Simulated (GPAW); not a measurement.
AlN (P6_3mc), treated twice.

The database entry behind the starting cell differs from later determinations by our own check (inner coordinate u about 0.002 short), so it need not match the best structure at ambient conditions.

Symmetry: P6_3mc, No. 186, hexagonal system. Conventional cell: a = 3.113 Å, b = 3.113 Å, c = 4.981 Å, α = 90.00°, β = 90.00°, γ = 120.00°. Nearest to Al lie 4 N at 1.89 Å. Nearest to N lie 4 Al at 1.89 Å. Farther neighbours and most contacts between anions are not listed.

```xyz
4
Lattice="3.1130 0.0000 0.0000 -1.5565 2.6959 0.0000 0.0000 0.0000 4.9810" Properties=species:S:1:pos:R:3 pbc="T T T"
Al    0.0000    1.7973    0.0000
Al    1.5565    0.8986    2.4905
N     0.0000    1.7973    1.8928
N     1.5565    0.8986    4.3833
```

The cell and positions come from the Crystallography Open Database and are kept as given unless a step says otherwise.

The first (GPAW, one-shot HSE06 on LDA, PAW, 6×6×4 mesh, static) moved the gap on the mesh from 4.25 eV to 5.63 eV.

What gap does the second give (GPAW, one-shot Hartree-Fock on LDA, PAW, 6×6×4 mesh, static)?

12.75 eV, that is +7.13 eV from the first. Without screening, exchange opens the gap far too much.

Wall times in the study that this comes from, which may hold more runs than are used here (GPAW, AlN, 4 atoms, cutoff 600 eV), all on 4 MPI ranks of Intel Xeon Platinum 8488C (Sapphire Rapids), shared host:

| run | level | k-mesh | wall time |
| --- | --- | --- | --- |
| SCF | LDA | 9×9×6 | 7.8 s |
| hybrid levels | HSE06 on LDA | 6×6×4 | 4.2 s |
| hybrid levels | Hartree-Fock on LDA | 6×6×4 | 4.1 s |

Each time is that of one step. Some steps read the files of earlier runs, which need not all be listed here.

[Paths, hosts, dates, memory and timing lines, banners, echoed tables and standing remarks are left out of the program output.]

[Logs are printed without paths, hosts, clocks, repeated set-up lines and the standing remarks that a program may print on its own settings, such as how far it seeks lower states.]

[Runs of the session that timed out or met a known fault of the program may be left out.]

[Hosts, paths, dates, database ids (printed as entryN), source tags and the programs' standing remarks are cut or masked in the printed files.]
